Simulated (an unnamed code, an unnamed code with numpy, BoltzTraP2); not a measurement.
# Strain and the band edges of NaGdS2, part 2 of 2

Wanted: volume and shear deformation potentials of NaGdS2, with elastic constants from the same runs.

unnamed code; DFT PBEsol+U, scalar-relativistic, plane waves, PAW.

So far. Step 5 (Strained cell: uniform, -0.5 %): The pressure is -0.26 GPa.

## Step 9: Strained cell: along z, -0.5 %

The opposite sign, so that central differences cancel the even orders.

The cell differs from the one that the last finished run ended in (a 7.051 → 6.988 Å, b 7.051 → 6.988 Å, c 7.051 → 6.988 Å, α 33.1 → 33.4°, β 33.1 → 33.4°, γ 33.1 → 33.4°).

The input, input.yaml:

```yaml
crystal:
  lattice:
    - [2.0069000676, 1.1586841276, 6.592870029]
    - [-2.0069000676, 1.1586841276, 6.592870029]
    - [0.0, -2.3173687552, 6.592869942]
  atoms:
    - { symbol: Na, position: [1.0, 0.0, 0.0] }
    - { symbol: Gd, position: [0.5, 0.5, 0.5], spin: 7.68 }
    - { symbol: S, position: [0.242561256, 0.242561256, 0.242561256] }
    - { symbol: S, position: [0.757438744, 0.757438744, 0.757438744] }
kpoints:
  mp_grid: { grid: [6, 6, 6] }
hamiltonian:
  xc: pbesol
  hubbard: { sites: [{ species: Gd, l: f, u_eff: 6.0 }] }
scf:
  occupations: { method: gaussian, width: 0.01 }
  n_extra_bands: 8
output:
  forces: true
  stress: true
  eigenvalues: true
  populations: true
  eigenstates:
    kpoints: [[0.0, 0.5, 0.5], [0.5, 0.0, 0.5], [0.5, 0.5, 0.0], [0.0, 0.0, 0.0]]
  write_potential: true
  volumetric_format: npy
magnetization:
  spin_polarized: true
relax:
  adjacent_minimum: "off"
  f_tol: 0.002
  max_steps: 30
```

Started as:

```
$ dft run input.yaml --threads 2 --pin off --max-ram 5120MiB --backend cpu --events-out ev --progress --plain --runs-dir out
```

Numbers of over 12 decimals in the logs are rounded to 6 here.

The program printed:

```text
[...]
Crystal: 4 atoms, lattice volume = 91.985 Å³
Basis set: ecut = 420 eV, 1787 PW (Γ), FFT grids on a1−a2, a2, −a2+a3, exchange–correlation on 54×96×54 points (8 copies of the dense FFT grid, shifted against one another)
Bands: 28, of which v1, the nominal top of the filled ones, is band 20 counted from 1 (19 counted from 0)
[...]
- { symbol: Gd, position: [0.500000, 0.500000, 0.500000] }
    - { symbol: S, position: [0.242789, 0.242789, 0.242789] }
    - { symbol: S, position: [0.757211, 0.757211, 0.757211] }
--- Löwdin populations: 4 sites ---
  site symbol       q [e]    m [muB]
     0     Na      8.3279    -0.0030
     1     Gd     17.4308     7.0857
     2      S      6.5741    -0.0436
     3      S      6.5741    -0.0436
  spilling = 0.002387 (of n_electrons = 39.000000)
[key lines of the parts left out:]
SCF converged after 3 iterations
Magnetization: 7.0000 μB (23.0000 up, 16.0000 down)
Free energy (F): -12480.878585 eV
Fermi energy:    7.459084 eV
P = ⅓ Tr σ = -0.7769 GPa (-7.769 kbar)
```

Wall time 8 s (2 threads of AMD EPYC 9R45, shared host); peak memory 0.61 GiB; 15 s of CPU time.

From the run's Fermi level; bands 1 to 39 are filled; both spin channels merged, filled and empty levels each in order. Levels at the listed points:

```csv
k1,k2,k3,band 37 (eV),band 38 (eV),band 39 (eV),band 40 (eV),band 41 (eV),band 42 (eV)
0,0.5,0.5,-1.79,-1.742,-1.723,0.9353,1.369,3.226
0.5,0,0.5,-1.79,-1.742,-1.723,0.9353,1.369,3.226
0.5,0.5,0,-1.79,-1.742,-1.723,0.9353,1.369,3.226
0,0,0,-1.012,-0.9353,-0.9353,2.114,2.114,2.671
```

## Step 10: Deformation potentials

Levels of different cells share no zero. Differences between bands need none; single edges are taken against a deep semicore band.

This step: DFT PBEsol+U, scalar-relativistic, plane waves, PAW (unnamed code with numpy post-processing).

Numbers from this step:

```
modulus for uniform scaling (Voigt)     : 44.3 GPa
conduction volume potential             : 5.666 eV, from the deepest semicore band
valence volume potential                : 2.608 eV, from the deepest semicore band
longitudinal constants                  : 101.7, 101.7, 60 GPa, along x, y and z of the run's Cartesian frame, ions relaxed
effective acoustic potentials           : 5.72, 4.11 eV, electrons and holes, as the scattering model takes them: the volume part, with a shear part where a uniaxial potential or b and d were obtained; below cubic symmetry the r.m.s. over the strain directions that were run, each counted once
bulk modulus                            : 41.4 GPa
volume deformation potential of the gap : 3.058 eV, dE_gap/dlnV
pressure coefficient of the gap         : -55.6 meV/GPa
```

Central differences at +-0.005; hydro per unit volume strain; mean over a degenerate set; potential at the nuclei: smooth potential under a Gaussian of 0.2 Å, mean over atoms; neither reference gives absolute potentials. Deformation, by row:

```csv
strain,band,point,kx (Å⁻¹),ky (Å⁻¹),kz (Å⁻¹),"dE/d(strain), from the electrostatic potential at the nuclei (eV)",the same from the deepest semicore band (eV),lowest branch less the mean (eV),highest branch less the mean (eV)
hydro,conduction,F,0.783,0.452,-0.316,-,5.666,-,-
hydro,valence,Γ,0,0,0,-,2.608,0,0
xx,conduction,F,0.783,0.452,-0.316,-,5.355,-,-
xx,conduction,F,0,-0.904,-0.316,-,6.435,-,-
xx,valence,Γ,0,0,0,-,1.279,-1.851,1.851
zz,conduction,F,0.783,0.452,-0.316,-,5.697,-,-
zz,valence,Γ,0,0,0,-,5.353,0,0
```

One per cent more volume, by uniform scaling, moves the gap of 1.87 eV by +31 meV.

## Step 11: Summary of results

| Property | Result |
| --- | --- |
| modulus for uniform scaling (Voigt) | 44.3 GPa |
| conduction volume potential | 5.666 eV, from the deepest semicore band |
| valence volume potential | 2.608 eV, from the deepest semicore band |
| longitudinal constants | 101.7, 101.7, 60 GPa, along x, y and z of the run's Cartesian frame, ions relaxed |
| effective acoustic potentials | 5.72, 4.11 eV, electrons and holes, as the scattering model takes them: the volume part, with a shear part where a uniaxial potential or b and d were obtained; below cubic symmetry the r.m.s. over the strain directions that were run, each counted once |
| bulk modulus | 41.4 GPa |
| volume deformation potential of the gap | 3.058 eV, dE_gap/dlnV |
| pressure coefficient of the gap | -55.6 meV/GPa |

What this shows: The gap changes by 3.06 eV per unit of uniform volume strain, and by -56 meV per GPa of hydrostatic pressure. Uniform shrinking of the cell narrows the gap. Pressure strains the axes unevenly, so the pressure coefficient follows from the strain along each axis and is not the volume potential over the bulk modulus. Differences between bands need no reference. Shifts of a single edge depend on the reference, and the one used here is not absolute. Spin–orbit coupling is left out, which can shift and split bands of the heavier elements. The cell carries a net moment that comes from the starting order; the ground state may order otherwise, with other bands. Below cubic symmetry pressure strains the axes unequally, so the pressure coefficient is built from the potentials along the axes and differs from −a/B. With a net moment the two band edges can belong to opposite spins, so this gap need not be an optical one.

[Launcher and loader lines and one remark on files are left out of these logs.]

[Logs are printed without paths, hosts, clocks, repeated set-up lines and the standing remarks that a program may print on its own settings, such as how far it seeks lower states.]

[Hosts, paths, dates, database ids (printed as entryN), source tags and the programs' standing remarks are cut or masked in the printed files.]
